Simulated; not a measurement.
# Calculated records

**Lattice dynamics of SrTl (Pm-3m)**

Symmetry: Pm-3m, No. 221, cubic system. The conventional cell has a = 4.016 Å, b = 4.016 Å, c = 4.016 Å, α = 90.00°, β = 90.00°, γ = 90.00°. Nearest to Sr lie 8 Tl at 3.48 Å. Tl has 8 Sr at 3.48 Å nearest. Farther neighbours are not listed.

```xyz
2
Lattice="4.0164 0.0000 0.0000 0.0000 4.0164 0.0000 0.0000 0.0000 4.0164" Properties=species:S:1:pos:R:3 pbc="T T T"
Sr    0.0000    0.0000    0.0000
Tl    2.0082    2.0082    2.0082
```

| Item | Value |
| --- | --- |
| method | DFT PBEsol, scalar-relativistic, plane waves, PAW; PAW set soft_1 |
| program | unnamed code |
| settings of one run | cutoff 420 eV, 12×12×12 k-mesh, 4×4×4 q-mesh, Methfessel-Paxton occupations, smearing width 0.2 eV, PAW set soft 1 |
| cost | 4 runs, 7.3 min in all on 4 threads of Arm Neoverse V1, shared host (the runs of this entry) |
| notes | The database entry behind the starting cell is an old determination (1933). The program’s warnings: eigensolver not converged. With no gap, or one that is small against the smearing, the frequencies hang on the k mesh and the smearing, most of all near Kohn anomalies. The phonon runs are without spin polarisation, although the cell has an odd electron count. Spin-orbit coupling is left out, which can matter for the heavy elements here. The PAW files were made for PBE and serve the other functionals too. A phonon run warned that its eigensolver left some bands unconverged in a pass. These are harmonic frequencies at zero temperature: anharmonic shifts, linewidths and thermal expansion are left out. |
| space group after relaxation (within 0.01 Å) | Pm-3m |
| volume per atom | 32.4 Å³ |
| electronic character | no gap on this mesh |
| highest optical mode at the zone centre (no LO-TO term) | 94.2 cm⁻¹ |
| lowest optical zone-centre mode | 94.2 cm⁻¹ |
| lowest mode on the q mesh (acoustic modes at Γ apart) | 11.9 cm⁻¹ |
| highest frequency on the path or at a solved wavevector | 120 cm⁻¹ |
| zero-point energy per atom | 12.9 meV |
| heat capacity at 300 K | 24.7 J/(mol atoms K) |
| vibrational entropy at 300 K | 55.7 J/(mol atoms K) |
| Debye temperature (second moment) | 142 K |
| imaginary modes on the 4×4×4 q mesh | none |

The structure is a minimum as far as tested: no mode is imaginary at the 10 irreducible wavevectors of the 4×4×4 mesh, and the softest away from the acoustic zeros lies at 12 cm⁻¹. The optical modes at Γ form one degenerate level at 94 cm⁻¹.

[Logs are printed without paths, hosts, clocks, repeated set-up lines and the standing remarks that a program may print on its own settings, such as how far it seeks lower states.]

[Hosts, paths, dates, database ids (printed as entryN), source tags and the programs' standing remarks are cut or masked in the printed files.]
